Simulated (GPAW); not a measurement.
# CdCl2 (R-3m): G0W0 on several meshes in GPAW

How does the mesh move the gap of CdCl2 (R-3m)?

Program: GPAW 26.7.0. Level of theory: LDA and many-body steps on it, plane waves. Results are calculated unless marked as measured.

This is a report of a sequence of runs, with most program output left out.

The database entry behind the starting cell has ideal inner coordinates that were not refined, so it need not match the best structure at ambient conditions.

## Step 1: Set-up

Symmetry: R-3m, No. 166, trigonal system. Conventional cell: a = 3.850 Å, b = 3.850 Å, c = 17.460 Å, α = 90.00°, β = 90.00°, γ = 120.00°. Nearest to Cd lie 6 Cl at 2.66 Å. Cl has 3 Cd at 2.66 Å nearest. Farther neighbours and most contacts between anions are not listed.

Coordinates:

```cif
data_structure
_symmetry_space_group_name_H-M 'R-3m:H'
_symmetry_Int_Tables_number 166
_cell_length_a 3.8500
_cell_length_b 3.8500
_cell_length_c 17.4600
_cell_angle_alpha 90.000
_cell_angle_beta 90.000
_cell_angle_gamma 120.000
_cell_volume 224.13
loop_
_atom_site_label
_atom_site_type_symbol
_atom_site_symmetry_multiplicity
_atom_site_Wyckoff_symbol
_atom_site_fract_x
_atom_site_fract_y
_atom_site_fract_z
_atom_site_occupancy
Cd1 Cd 3 a 0.00000 0.00000 0.00000 1
Cl1 Cl 6 c 0.33333 0.66667 0.91667 1
```

The cell and positions come from the Crystallography Open Database and are kept as given unless a step says otherwise.

## Step 2: Empty states on the mesh, 4×4×4 mesh, 261 bands

This step: GPAW 26.7.0; DFT, LDA, plane waves, PAW.

The sums over transitions need many empty states on a uniform mesh; this step solves for them.

run.py

```python
import json
import numpy as np
from gpaw.mpi import world
from gpaw import GPAW

calc = GPAW('gs.gpw').fixed_density(kpts={'size': (4, 4, 4), 'gamma': True},
    parallel={'domain': 1, 'band': 1},
    txt='nscf.txt')
calc.diagonalize_full_hamiltonian(nbands=261)
calc.write('full.gpw', mode='all')
res = {}
kpts = calc.get_ibz_k_points()
res['kpts'] = kpts
res['eigenvalues'] = [calc.get_eigenvalues(kpt=k) for k in range(len(kpts))]
res['n_electrons'] = calc.get_number_of_electrons()

if world.rank == 0:
    with open('result.json', 'w') as f:
        json.dump(res, f, default=lambda x: x.tolist())
```

Started as:

```bash
$ mpirun -n 4 gpaw python run.py
```

Elapsed: 25 s, on 4 MPI ranks of Arm Neoverse V1, shared host; peak memory 1.7 GiB.

Numbers from this step:

```yaml
gap: 3.071 eV
k_of_the_valence_top: 0.5, 0.5, 0
k_of_the_conduction_bottom: 0, 0, 0
least_direct_gap: 3.296 eV
k_points_computed: 13
lowest_point_of_the_top_converged_band_above_the_valence_top: 120.5990 eV
```

On this mesh the gap is 3.071 eV.

## Step 3: 4×4×4

G0W0 replaces the xc potential by the self-energy, built once from these orbitals. Only a window of levels is corrected, while the sums run over the empty bands that the input names.

This step: G0W0 on LDA, plane waves, PAW.

run.py

```python
import json
import numpy as np
from gpaw.mpi import world
from gpaw.response.g0w0 import G0W0

gw = G0W0('full.gpw',
    filename='gw',
    kpts=[0, 10],
    bands=(11, 15),
    ecut=39,
    nbands=41,
    integrate_gamma='WS',
    ppa=True)
gw.calculate()
res = {mode: {k: v for k, v in r.items() if k != 'sigma_eskwn'}
       for mode, r in gw.all_results.items()}

if world.rank == 0:
    with open('result.json', 'w') as f:
        json.dump(res, f, default=lambda x: x.tolist())
```

Started as:

```bash
$ mpirun -n 4 gpaw python run.py
```

Wall time 26 s (4 MPI ranks); peak memory 1.7 GiB.

This step gave:

| Item | Value |
| --- | --- |
| G0W0 gap on the points computed | 5.283 eV |
| least direct G0W0 gap on the computed points | 5.432 eV |
| Z at the valence top | 0.8001 |
| Z at the conduction bottom | 0.8416 |
| starting gap on the mesh | 3.071 eV |
| k of the valence top | 0.5, 0.5, 0 |
| k of the conduction bottom | 0, 0, 0 |

The gap on the mesh goes from 3.07 eV to 5.28 eV, a correction of +2.21 eV.

## Step 4: Empty states on the mesh, 6×6×6 mesh, 51 bands

This step: DFT, LDA, plane waves, PAW.

run.py

```python
import json
import numpy as np
from gpaw.mpi import world
from gpaw import GPAW

calc = GPAW('gs.gpw').fixed_density(kpts={'size': (6, 6, 6), 'gamma': True},
    nbands=59,
    convergence={'bands': 51},
    txt='nscf.txt')
calc.write('full.gpw', mode='all')
res = {}
kpts = calc.get_ibz_k_points()
res['kpts'] = kpts
res['eigenvalues'] = [calc.get_eigenvalues(kpt=k) for k in range(len(kpts))]
res['n_electrons'] = calc.get_number_of_electrons()

if world.rank == 0:
    with open('result.json', 'w') as f:
        json.dump(res, f, default=lambda x: x.tolist())
```

Started as:

```bash
$ mpirun -n 4 gpaw python run.py
```

It took 24 s on 4 MPI ranks; peak memory 0.94 GiB.

Numbers from this step:

```yaml
gap: 3.071 eV
k_of_the_valence_top: 0.5, 0.5, 0
k_of_the_conduction_bottom: 0, 0, 0
least_direct_gap: 3.296 eV
k_points_computed: 32
lowest_point_of_the_top_converged_band_above_the_valence_top: 32.41 eV
```

On this mesh the gap is 3.071 eV.

## Step 5: 6×6×6

This step: G0W0 on LDA, plane waves, PAW.

run.py

```python
import json
import numpy as np
from gpaw.mpi import world
from gpaw.response.g0w0 import G0W0

gw = G0W0('full.gpw',
    filename='gw',
    kpts=[0, 28],
    bands=(11, 15),
    ecut=39,
    nbands=41,
    integrate_gamma='WS',
    ppa=True)
gw.calculate()
res = {mode: {k: v for k, v in r.items() if k != 'sigma_eskwn'}
       for mode, r in gw.all_results.items()}

if world.rank == 0:
    with open('result.json', 'w') as f:
        json.dump(res, f, default=lambda x: x.tolist())
```

Started as:

```bash
$ mpirun -n 4 gpaw python run.py
```

It took 3 min on 4 MPI ranks; peak memory 2.8 GiB.

Numbers from this step:

* G0W0 gap on the points computed: 5.277 eV
* least direct G0W0 gap on the computed points: 5.428 eV
* Z at the valence top: 0.8005
* Z at the conduction bottom: 0.8421
* starting gap on the mesh: 3.071 eV
* k of the valence top: 0.5, 0.5, 0
* k of the conduction bottom: 0, 0, 0

Against G0W0 in GPAW (4×4×4 mesh, 41 bands, screening to 39 eV, Godby-Needs plasmon pole), the gap moves by −0.007 eV.

## Step 6: Side by side

Times are wall times on 4 MPI ranks of Arm Neoverse V1, shared host, good to a factor of about two.

```
  run   mesh  bands  screening cutoff (eV)  DFT gap (eV)  gap on the mesh (eV)  direct (eV)   time
4×4×4  4×4×4     41                     39         3.071                 5.283        5.432   26 s
6×6×6  6×6×6     41                     39         3.071                 5.277        5.428  3 min
```

## Step 7: Results

| Quantity | Value |
| --- | --- |
| 4×4×4 | 5.283 eV |
| 6×6×6 | 5.277 eV |
| known limits | not at the basis limit; d shell near the gap, gap tends to lie low; no spin-orbit coupling |

6×6×6: −0.007 eV against 4×4×4. Bands and cutoff are finite, so the gap is not at the basis limit. The miss can reach some tenths of an eV and take either sign; the mesh is an error of its own. These stock PAW sets were not made for GW. In the G0W0 runs levels were corrected at 2 k points alone, so a gap called «on the mesh» is the least over those, and an edge elsewhere would be missed. Mesh or cutoff lie under what a gap needs, so these runs test behaviour and cost; their gaps are not to be quoted. A d shell, filled or nearly so, lies near the gap. One-shot GW converges very slowly in bands there, not always from below, and on a semilocal start the gap tends to come out low; starts rich in exact exchange can overshoot instead. The many-body steps are scalar-relativistic: spin-orbit coupling is not in them.

[Paths, hosts, dates, memory and timing lines, banners, echoed tables and standing remarks are left out of the program output.]

[Logs are printed without paths, hosts, clocks, repeated set-up lines and the standing remarks that a program may print on its own settings, such as how far it seeks lower states.]

[Runs of the session that timed out or met a known fault of the program may be left out.]

[Hosts, paths, dates, database ids (printed as entryN), source tags and the programs' standing remarks are cut or masked in the printed files.]
